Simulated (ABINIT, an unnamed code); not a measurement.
# AgBr (F-43m): G0W0 with ABINIT, start to end

How does a plane-wave GW calculation on AgBr (F-43m) run from the first input to the gap?

Main program and level: ABINIT 10.8.3; LDA and many-body steps on it, plane waves.

## (1) The structure

It takes space group F-43m (No. 216, cubic). Conventional cell: a = 6.240 Å, b = 6.240 Å, c = 6.240 Å, α = 90.00°, β = 90.00°, γ = 90.00°. Nearest to Ag lie 4 Br at 2.70 Å. Nearest to Br lie 4 Ag at 2.70 Å. Farther neighbours and most contacts between anions are not listed.

The cell and positions are those that the Materials Project relaxed with its own functionals (PBE, PBE+U or r2SCAN), kept fixed. This is not the form that AgBr usually takes at ambient conditions.

## (2) Ground state

This step: ABINIT 10.8.3; DFT, LDA, plane waves, norm-conserving pseudopotentials.

The ground-state density comes first.

run.abi

```
acell 3*1.0 Angstrom
rprim 
  -0.000000000000 3.119896340000 3.119896340000
  3.119896340000 -0.000000000000 3.119896340000
  3.119896340000 3.119896340000 -0.000000000000
ntypat 2
znucl 47 35
natom 2
typat 1 2
xred 
  0.000000000000 0.000000000000 0.000000000000
  0.750000000000 0.750000000000 0.750000000000
pp_dirpath "pseudos"
pseudos "Ag.upf, Br.upf"
ecut 39
ngkpt 6 6 6
nshiftk 1
shiftk 0 0 0
kptopt 1
chksymbreak 0
nband 18
occopt 1
tolvrs 1e-10
nstep 60
prtwf 0
optforces 0
optstress 0
indata_prefix "in"
outdata_prefix "out"
tmpdata_prefix "tmp"
```

Command:

```
> OMP_NUM_THREADS=1 mpirun -n 4 abinit run.abi > log
```

Numbers of over 12 decimals in the logs are rounded to 6 here.

What it wrote:

```text
.Version 10.8.3 of ABINIT. v10.8.2 released Aug 2026.

 Symmetries : space group F-4 3 m (#216); Bravais cF (face-center cubic)
================================================================================
 Values of the parameters that define the memory need of the present run
     intxc =       0    ionmov =       0      iscf =       7    lmnmax =       6
     lnmax =       6     mgfft =      48  mpssoang =       3    mqgrid =    3001
     natom =       2  nloc_mem =       1    nspden =       1   nspinor =       1
    nsppol =       1      nsym =      24    n1xccc =    2501    ntypat =       2
    occopt =       1   xclevel =       1
-    mband =          18        mffmem =           1         mkmem =           4
       mpw =        4785          nfft =      110592          nkpt =          16
================================================================================
  Rough estimation (10% accuracy) of disk space for files :
================================================================================

--------------------------------------------------------------------------------
------------- Echo of variables that govern the present computation ------------
--------------------------------------------------------------------------------
 -outvars: echo values of preprocessed input variables --------
            acell      1.8897261259E+00  1.8897261259E+00  1.8897261259E+00 Bohr

      chksymbreak           0
             ecut      3.90000000E+01 Hartree
-          fftalg         312

              ixc       -1012
              kpt      0.00000000E+00  0.00000000E+00  0.00000000E+00
                       1.66666667E-01  0.00000000E+00  0.00000000E+00
                       3.33333333E-01  0.00000000E+00  0.00000000E+00
                       5.00000000E-01  0.00000000E+00  0.00000000E+00
                       1.66666667E-01  1.66666667E-01  0.00000000E+00
                       3.33333333E-01  1.66666667E-01  0.00000000E+00
                       5.00000000E-01  1.66666667E-01  0.00000000E+00
                      -3.33333333E-01  1.66666667E-01  0.00000000E+00
                      -1.66666667E-01  1.66666667E-01  0.00000000E+00
   [... 5 further rows ...]
                      -3.33333333E-01  3.33333333E-01  1.66666667E-01
                      -3.33333333E-01  5.00000000E-01  1.66666667E-01
         kptrlatt        6    0    0      0    6    0      0    0    6
          kptrlen      5.00270945E+01
P           mkmem           4
            natom           2
            nband          18
            ngfft          48      48      48
             nkpt          16
            nstep          60
             nsym          24
           ntypat           2
              occ      2.000000  2.000000  2.000000  2.000000  2.000000  2.000000
                       2.000000  2.000000  2.000000  2.000000  2.000000  2.000000
                       2.000000  0.000000  0.000000  0.000000  0.000000  0.000000
        optforces           0
        optstress           0
            prtwf           0
            rprim     -0.0000000000E+00  3.1198963400E+00  3.1198963400E+00
[...]
spgroup         216

           tolvrs      1.00000000E-10

             xred      0.0000000000E+00  0.0000000000E+00  0.0000000000E+00
[...]
znucl       47.00000   35.00000

================================================================================

 chkinp: Checking input parameters for consistency.

================================================================================
== DATASET  1 ==================================================================
-   mpi_nproc: 4, omp_nthreads: 1 (-1 if OMP is not activated)

--- !DatasetInfo
iteration_state: {dtset: 1, }
dimensions: {natom: 2, nkpt: 16, mband: 18, nsppol: 1, nspinor: 1, nspden: 1, mpw: 4785, }
cutoff_energies: {ecut:  39.0, pawecutdg:  -1.0, }
electrons: {nelect:   2.60000000E+01, charge:   0.00000000E+00, occopt:   1.00000000E+00, tsmear:   1.00000000E-02, }

 Real(R)+Recip(G) space primitive vectors, cartesian coordinates (Bohr,Bohr^-1):
 R(1)=  0.0000000  5.8957496  5.8957496  G(1)= -0.0848069  0.0848069  0.0848069
 R(2)=  5.8957496  0.0000000  5.8957496  G(2)=  0.0848069 -0.0848069  0.0848069
 R(3)=  5.8957496  5.8957496  0.0000000  G(3)=  0.0848069  0.0848069 -0.0848069
 Unit cell volume ucvol=  4.0987091E+02 bohr^3
 Angles (23,13,12)=  6.00000000E+01  6.00000000E+01  6.00000000E+01 degrees

 getcut: wavevector=  0.0000  0.0000  0.0000  ngfft=  48  48  48
         ecut(hartree)=     39.000   => boxcut(ratio)=   2.04781

--- Pseudopotential description ------------------------------------------------
- Ag Generated using ONCVPSP code by D. R. Hamann
- 47.00000  19.00000  180309                  znucl, zion, pspdat
12 -1012 2 -1 1484                            pspcod,pspxc,lmax,lloc,mmax
     nproj     2     2     2
  pspatm : epsatm=   27.75151743
         --- l  ekb(1:nproj) -->
[...]
pspatm: atomic psp has been read  and splines computed

- Br Generated using ONCVPSP code by D. R. Hamann
- 35.00000   7.00000  180309                  znucl, zion, pspdat
12 -1012 2 -1 1084                            pspcod,pspxc,lmax,lloc,mmax
     nproj     2     2     2
  pspatm : epsatm=   10.24179696
         --- l  ekb(1:nproj) -->
[...]
2    2.423121    0.400160
 pspatm: atomic psp has been read  and splines computed

   9.87826174E+02                                ecore*ucvol(ha*bohr**3)
--------------------------------------------------------------------------------

_setup2: Arith. and geom. avg. npw (full set) are    4766.199    4766.187

================================================================================

--- !BeginCycle
iteration_state: {dtset: 1, }
solver: {iscf: 7, nstep: 60, nline: 4, wfoptalg: 0, }
tolerances: {tolvrs: 1.00E-10, }

     iter   Etot(hartree)      deltaE(h)  residm     vres2
 ETOT  1  -170.42518666314    -1.704E+02 2.047E-01 1.844E+02
 ETOT  2  -170.75361170703    -3.284E-01 6.020E-02 1.935E+02
 ETOT  3  -170.78140024139    -2.779E-02 2.019E-03 4.472E+00
 ETOT  4  -170.78157657941    -1.763E-04 2.707E-04 2.053E+00
 ETOT  5  -170.78180286942    -2.263E-04 3.300E-04 2.638E-03
 ETOT  6  -170.78180338570    -5.163E-07 6.496E-05 1.886E-04
 ETOT  7  -170.78180339602    -1.032E-08 6.243E-05 2.954E-05
 ETOT  8  -170.78180339788    -1.866E-09 1.167E-05 5.127E-06
 ETOT  9  -170.78180339842    -5.363E-10 1.143E-05 3.099E-09
 ETOT 10  -170.78180339842     2.359E-12 2.122E-06 1.045E-10
 ETOT 11  -170.78180339842    -1.023E-12 2.175E-06 1.472E-11

 At SCF step   11       vres2   =  1.47E-11 < tolvrs=  1.00E-10 =>converged.

--- !ResultsGS
iteration_state: {dtset: 1, }
comment   : Summary of ground state results
lattice_vectors:
- [ -0.0000000,   5.8957496,   5.8957496, ]
- [  5.8957496,  -0.0000000,   5.8957496, ]
- [  5.8957496,   5.8957496,  -0.0000000, ]
lattice_lengths: [   8.33785,    8.33785,    8.33785, ]
lattice_angles: [ 60.000,  60.000,  60.000, ] # degrees, (23, 13, 12)
lattice_volume:   4.0987091E+02
convergence: {deltae: -1.023E-12, res2:  1.472E-11, residm:  2.175E-06, diffor:  0.000E+00, }
etotal    :  -1.70781803E+02
entropy   :   0.00000000E+00
fermie    :   7.87790950E-02
cartesian_stress_tensor: null
pressure_GPa: null
xred      :
- [  0.0000E+00,   0.0000E+00,   0.0000E+00, Ag]
- [  7.5000E-01,   7.5000E-01,   7.5000E-01, Br]
cartesian_forces: null
force_length_stats: {min: null, max: null, mean: null, }

 Integrated electronic density in atomic spheres:
 ------------------------------------------------
 Atom  Sphere_radius  Integrated_density
    1        2.00000         16.34426474
    2        2.00000          4.15785361
================================================================================

 ----iterations are completed or convergence reached----

 Mean square residual over all n,k,spin=   77.446E-10; max=  21.749E-07
 reduced coordinates (array xred) for    2 atoms
       0.000000000000      0.000000000000      0.000000000000
       0.750000000000      0.750000000000      0.750000000000
 rms dE/dt=  0.0000E+00; max dE/dt=  0.0000E+00; dE/dt below (all hartree)
    1       0.000000000000      0.000000000000      0.000000000000
    2       0.000000000000      0.000000000000      0.000000000000

 cartesian coordinates (angstrom) at end:
    1      0.000000     0.000000     0.000000
    2      4.679845     4.679845     4.679845
 length scales=  1.889726125908  1.889726125908  1.889726125908 bohr
              =  1.000000000000  1.000000000000  1.000000000000 angstroms
 prteigrs : about to open file out_EIG
 Fermi (or HOMO) energy (hartree) =   0.07878   Average Vxc (hartree)=  -0.33475
 Eigenvalues (hartree) for nkpt=  16  k points:
 kpt#   1, nband= 18, wtk=  0.00463, kpt=  0.0000  0.0000  0.0000 (reduced coord)
  -3.22026   -1.88226   -1.88226   -1.88226   -0.46262   -0.06772   -0.06772   -0.06772
  -0.01130   -0.01130    0.07878    0.07878    0.07878    0.10765    0.33852    0.33852
   0.33852    0.47651
 prteigrs : prtvol=0 or 1, do not print more k-points.

--- !EnergyTerms
iteration_state     : {dtset: 1, }
comment             : Components of total free energy in Hartree
kinetic             :  5.74931247460643E+01
hartree             :  6.03920773230457E+01
xc                  : -2.81744463024547E+01
Ewald energy        : -8.87549740052056E+01
psp_core            :  2.41009098255622E+00
local_psp           : -1.74039940642558E+02
non_local_psp       : -1.07735499866885E-01
total_energy        : -1.70781803398419E+02
total_energy_eV     : -4.64720961605957E+03
band_energy         : -1.88740926569778E+01

== END DATASET(S) ==============================================================
================================================================================

 -outvars: echo values of variables after computation  --------
           etotal     -1.7078180340E+02
            nband          18
             nkpt          16
          spgroup         216
 [... the other variables as echoed above ...]

 Calculation completed.
```

Elapsed: 23 s, on 4 MPI ranks of Arm Neoverse N1, shared host; peak memory 0.36 GiB; 89 s of CPU time.

Numbers from this step:

| Property | Result |
| --- | --- |
| total energy | -4647.2096 eV |
| gap | 0.7856 eV |
| k of the valence top | 0, 0, 0 |
| k of the conduction bottom | 0, 0, 0 |
| least direct gap | 0.7856 eV |

The gap is direct, at Γ.

## (3) Bands along the symmetry lines

The cheap functional maps the bands first; the places of the edges decide which points the dearer methods must see.

run.abi

```
acell 3*1.0 Angstrom
rprim 
  -0.000000000000 3.119896340000 3.119896340000
  3.119896340000 -0.000000000000 3.119896340000
  3.119896340000 3.119896340000 -0.000000000000
ntypat 2
znucl 47 35
natom 2
typat 1 2
xred 
  0.000000000000 0.000000000000 0.000000000000
  0.750000000000 0.750000000000 0.750000000000
pp_dirpath "pseudos"
pseudos "Ag.upf, Br.upf"
ecut 39
iscf -2
irdden 1
kptopt 0
nkpt 50
kpt 
  0.00000000 0.00000000 0.00000000
  -0.06250000 -0.06250000 0.00000000
  -0.12500000 -0.12500000 0.00000000
  -0.18750000 -0.18750000 0.00000000
  -0.25000000 -0.25000000 0.00000000
  -0.31250000 -0.31250000 0.00000000
  -0.37500000 -0.37500000 0.00000000
  -0.43750000 -0.43750000 0.00000000
  -0.50000000 -0.50000000 0.00000000
  -0.48437500 -0.48437500 0.03125000
  -0.46875000 -0.46875000 0.06250000
  -0.45312500 -0.45312500 0.09375000
  -0.43750000 -0.43750000 0.12500000
  -0.42187500 -0.42187500 0.15625000
  -0.40625000 -0.40625000 0.18750000
  -0.39062500 -0.39062500 0.21875000
  -0.37500000 -0.37500000 0.25000000
  -0.37500000 0.00000000 0.37500000
  -0.32812500 0.00000000 0.32812500
  -0.28125000 0.00000000 0.28125000
  -0.23437500 0.00000000 0.23437500
  -0.18750000 0.00000000 0.18750000
  -0.14062500 0.00000000 0.14062500
  -0.09375000 0.00000000 0.09375000
  -0.04687500 0.00000000 0.04687500
  0.00000000 0.00000000 0.00000000
  0.00000000 0.00000000 0.06250000
  0.00000000 0.00000000 0.12500000
  0.00000000 0.00000000 0.18750000
  0.00000000 0.00000000 0.25000000
  0.00000000 0.00000000 0.31250000
  0.00000000 0.00000000 0.37500000
  0.00000000 0.00000000 0.43750000
  0.00000000 0.00000000 0.50000000
  -0.06250000 -0.03125000 0.46875000
  -0.12500000 -0.06250000 0.43750000
  -0.18750000 -0.09375000 0.40625000
  -0.25000000 -0.12500000 0.37500000
  -0.31250000 -0.15625000 0.34375000
  -0.37500000 -0.18750000 0.31250000
  -0.43750000 -0.21875000 0.28125000
  -0.50000000 -0.25000000 0.25000000
  -0.50000000 -0.28125000 0.21875000
  -0.50000000 -0.31250000 0.18750000
  -0.50000000 -0.34375000 0.15625000
  -0.50000000 -0.37500000 0.12500000
  -0.50000000 -0.40625000 0.09375000
  -0.50000000 -0.43750000 0.06250000
  -0.50000000 -0.46875000 0.03125000
  -0.50000000 -0.50000000 0.00000000
istwfk *1
nband 20
nbdbuf 2
tolwfr 1e-08
nstep 40
prtwf 0
prtvol 0
indata_prefix "in"
outdata_prefix "out"
tmpdata_prefix "tmp"
```

What it wrote:

```text
.Version 10.8.3 of ABINIT. v10.8.2 released Aug 2026.

 Symmetries : space group F-4 3 m (#216); Bravais cF (face-center cubic)
[... echo of the input left out ...]
== DATASET  1 ==================================================================
-   mpi_nproc: 4, omp_nthreads: 1 (-1 if OMP is not activated)

--- !DatasetInfo
iteration_state: {dtset: 1, }
dimensions: {natom: 2, nkpt: 50, mband: 20, nsppol: 1, nspinor: 1, nspden: 1, mpw: 4801, }
cutoff_energies: {ecut:  39.0, pawecutdg:  -1.0, }
electrons: {nelect:   2.60000000E+01, charge:   0.00000000E+00, occopt:   1.00000000E+00, tsmear:   1.00000000E-02, }

 Real(R)+Recip(G) space primitive vectors, cartesian coordinates (Bohr,Bohr^-1):
 R(1)=  0.0000000  5.8957496  5.8957496  G(1)= -0.0848069  0.0848069  0.0848069
 R(2)=  5.8957496  0.0000000  5.8957496  G(2)=  0.0848069 -0.0848069  0.0848069
 R(3)=  5.8957496  5.8957496  0.0000000  G(3)=  0.0848069  0.0848069 -0.0848069
 Unit cell volume ucvol=  4.0987091E+02 bohr^3
 Angles (23,13,12)=  6.00000000E+01  6.00000000E+01  6.00000000E+01 degrees

 getcut: wavevector=  0.0000  0.0000  0.0000  ngfft=  48  48  48
         ecut(hartree)=     39.000   => boxcut(ratio)=   2.04781

--- Pseudopotential description ------------------------------------------------
- Ag Generated using ONCVPSP code by D. R. Hamann
- 47.00000  19.00000  180309                  znucl, zion, pspdat
12 -1012 2 -1 1484                            pspcod,pspxc,lmax,lloc,mmax
     nproj     2     2     2
  pspatm : epsatm=   27.75151743
         --- l  ekb(1:nproj) -->
             0    9.563916   -0.377404
             1    3.385278   -0.142579
             2   -1.707172   -0.417657
 pspatm: atomic psp has been read  and splines computed

- Br Generated using ONCVPSP code by D. R. Hamann
- 35.00000   7.00000  180309                  znucl, zion, pspdat
12 -1012 2 -1 1084                            pspcod,pspxc,lmax,lloc,mmax
     nproj     2     2     2
  pspatm : epsatm=   10.24179696
         --- l  ekb(1:nproj) -->
[...]
pspatm: atomic psp has been read  and splines computed

--------------------------------------------------------------------------------

================================================================================
 prteigrs : about to open file out_EIG
 Non-SCF case, kpt    1 (  0.00000  0.00000  0.00000), residuals and eigenvalues=
  6.55E-09  2.22E-09  5.75E-09  8.70E-09  2.76E-09  3.09E-09  5.17E-09  5.70E-09
  3.11E-09  4.61E-09  3.25E-09  8.15E-09  9.22E-09  6.34E-09  3.34E-09  6.36E-09
  8.15E-09  8.48E-09  5.31E-06  4.94E-06
 -3.2203E+00 -1.8823E+00 -1.8823E+00 -1.8823E+00 -4.6262E-01 -6.7718E-02
 -6.7718E-02 -6.7718E-02 -1.1300E-02 -1.1300E-02  7.8779E-02  7.8779E-02
  7.8779E-02  1.0765E-01  3.3852E-01  3.3852E-01  3.3852E-01  4.7651E-01
  5.1196E-01  5.1197E-01
 Non-SCF case, kpt    2 ( -0.06250 -0.06250  0.00000), residuals and eigenvalues=
[...]
4.9186E-01  5.1260E-01
 Non-SCF case, kpt    3 ( -0.12500 -0.12500  0.00000), residuals and eigenvalues=
[...]
1.65E-09  3.04E-09  5.80E-07  3.15E-08
[...]
5.1452E-01  5.1995E-01
[...]
Non-SCF case, kpt   49 ( -0.50000 -0.46875  0.03125), residuals and eigenvalues=
[...]
5.3722E-01  5.6468E-01
 Non-SCF case, kpt   50 ( -0.50000 -0.50000  0.00000), residuals and eigenvalues=
[...]
-4.8500E-02 -4.8500E-02 -9.2341E-03 -6.9173E-03  3.9314E-03  2.2938E-02
  2.2938E-02  2.2883E-01  2.5095E-01  3.8120E-01  4.4745E-01  4.4745E-01
  5.3486E-01  5.6296E-01

--- !ResultsGS
iteration_state: {dtset: 1, }
comment   : Summary of ground state results
lattice_vectors:
- [ -0.0000000,   5.8957496,   5.8957496, ]
- [  5.8957496,  -0.0000000,   5.8957496, ]
- [  5.8957496,   5.8957496,  -0.0000000, ]
lattice_lengths: [   8.33785,    8.33785,    8.33785, ]
lattice_angles: [ 60.000,  60.000,  60.000, ] # degrees, (23, 13, 12)
lattice_volume:   4.0987091E+02
convergence: {deltae:  0.000E+00, res2:  0.000E+00, residm:  9.978E-09, diffor:  0.000E+00, }
etotal    :  -1.70781803E+02
entropy   :   0.00000000E+00
fermie    :   7.87790950E-02
cartesian_stress_tensor: null
pressure_GPa: null
xred      :
- [  0.0000E+00,   0.0000E+00,   0.0000E+00, Ag]
- [  7.5000E-01,   7.5000E-01,   7.5000E-01, Br]
cartesian_forces: null
force_length_stats: {min: null, max: null, mean: null, }

 Integrated electronic density in atomic spheres:
 ------------------------------------------------
 Atom  Sphere_radius  Integrated_density
[...]
================================================================================

 ----iterations are completed or convergence reached----

 Mean square residual over all n,k,spin=   46.468E-10; max=  99.782E-10
 reduced coordinates (array xred) for    2 atoms
       0.000000000000      0.000000000000      0.000000000000
       0.750000000000      0.750000000000      0.750000000000

 cartesian coordinates (angstrom) at end:
[...]
length scales=  1.889726125908  1.889726125908  1.889726125908 bohr
              =  1.000000000000  1.000000000000  1.000000000000 angstroms
 prteigrs : about to open file out_EIG
 Eigenvalues (hartree) for nkpt=  50  k points:
 kpt#   1, nband= 20, wtk=  1.00000, kpt=  0.0000  0.0000  0.0000 (reduced coord)
[...]
kpt#   2, nband= 20, wtk=  1.00000, kpt= -0.0625 -0.0625  0.0000 (reduced coord)
[...]
kpt#   3, nband= 20, wtk=  1.00000, kpt= -0.1250 -0.1250  0.0000 (reduced coord)
[...]
kpt#  49, nband= 20, wtk=  1.00000, kpt= -0.5000 -0.4687  0.0313 (reduced coord)
[...]
0.44179    0.44789    0.53722    0.56468
 kpt#  50, nband= 20, wtk=  1.00000, kpt= -0.5000 -0.5000  0.0000 (reduced coord)
  -3.22027   -1.88228   -1.88227   -1.88227   -0.45401   -0.08086   -0.04850   -0.04850
  -0.00923   -0.00692    0.00393    0.02294    0.02294    0.22883    0.25095    0.38120
   0.44745    0.44745    0.53486    0.56296

== END DATASET(S) ==============================================================
================================================================================

 -outvars: echo values of variables after computation  --------
            nband          20
             nkpt          50
          spgroup         216
 [... the other variables as echoed above ...]

 Calculation completed.
```

Run time: 29 s. Hardware: 4 MPI ranks; peak memory 0.35 GiB.

This step gave:

```yaml
gap: 0.7856 eV
k_of_the_valence_top: 0, 0, 0
k_of_the_conduction_bottom: 0, 0, 0
least_direct_gap: 0.7856 eV
```

The gap is 0.786 eV, as in the run before at this level.

Electronic bands along the path, in eV, zero at the top of the highest filled band:

| point | band 10 | band 11 | band 12 | band 13 | band 14 | band 15 | band 16 | band 17 |
| --- | --- | --- | --- | --- | --- | --- | --- | --- |
| Γ | -2.45 | 0.00 | 0.00 | 0.00 | 0.79 | 7.07 | 7.07 | 7.07 |
| halfway | -2.39 | -1.16 | -0.74 | -0.74 | 2.92 | 5.42 | 8.16 | 8.16 |
| X | -2.33 | -2.04 | -1.52 | -1.52 | 4.08 | 4.68 | 8.23 | 10.03 |
| halfway | -2.35 | -2.18 | -1.55 | -1.43 | 4.32 | 4.81 | 8.15 | 9.51 |
| U | -2.40 | -2.21 | -1.59 | -1.19 | 4.55 | 5.28 | 7.82 | 8.92 |
| jump to K | -2.40 | -2.21 | -1.59 | -1.19 | 4.55 | 5.28 | 7.82 | 8.92 |
| halfway | -2.41 | -1.50 | -0.91 | -0.33 | 2.97 | 6.15 | 6.97 | 7.69 |
| Γ | -2.45 | 0.00 | 0.00 | 0.00 | 0.79 | 7.07 | 7.07 | 7.07 |
| halfway | -2.45 | -1.37 | -0.30 | -0.30 | 2.31 | 6.22 | 7.47 | 7.47 |
| L | -2.40 | -2.32 | -0.62 | -0.62 | 3.02 | 6.63 | 7.47 | 7.47 |
| halfway | -2.40 | -2.23 | -1.27 | -0.90 | 4.09 | 6.05 | 6.90 | 8.25 |
| W | -2.24 | -2.16 | -1.92 | -1.23 | 5.06 | 5.63 | 6.94 | 7.90 |
| halfway | -2.31 | -2.20 | -1.68 | -1.34 | 4.63 | 4.87 | 8.07 | 8.49 |
| X | -2.33 | -2.04 | -1.52 | -1.52 | 4.08 | 4.68 | 8.23 | 10.03 |

[end of part 1 of 2]

[Paths, hosts, dates, memory and timing lines, banners, echoed tables and standing remarks are left out of the program output.]

[Logs are printed without paths, hosts, clocks, repeated set-up lines and the standing remarks that a program may print on its own settings, such as how far it seeks lower states.]

[Runs of the session that timed out or met a known fault of the program may be left out.]

[Hosts, paths, dates, database ids (printed as entryN), source tags and the programs' standing remarks are cut or masked in the printed files.]

[G0W0 gaps are taken among the corrected bands and points alone; a level outside them can change the order at an edge.]

[Where the unnamed code stands beside ABINIT at settings called matched, ABINIT's density can come from a denser mesh and the files from another edition; pairs whose starting gaps differed by over 0.03 eV were left out, so agreement reads better than it is.]
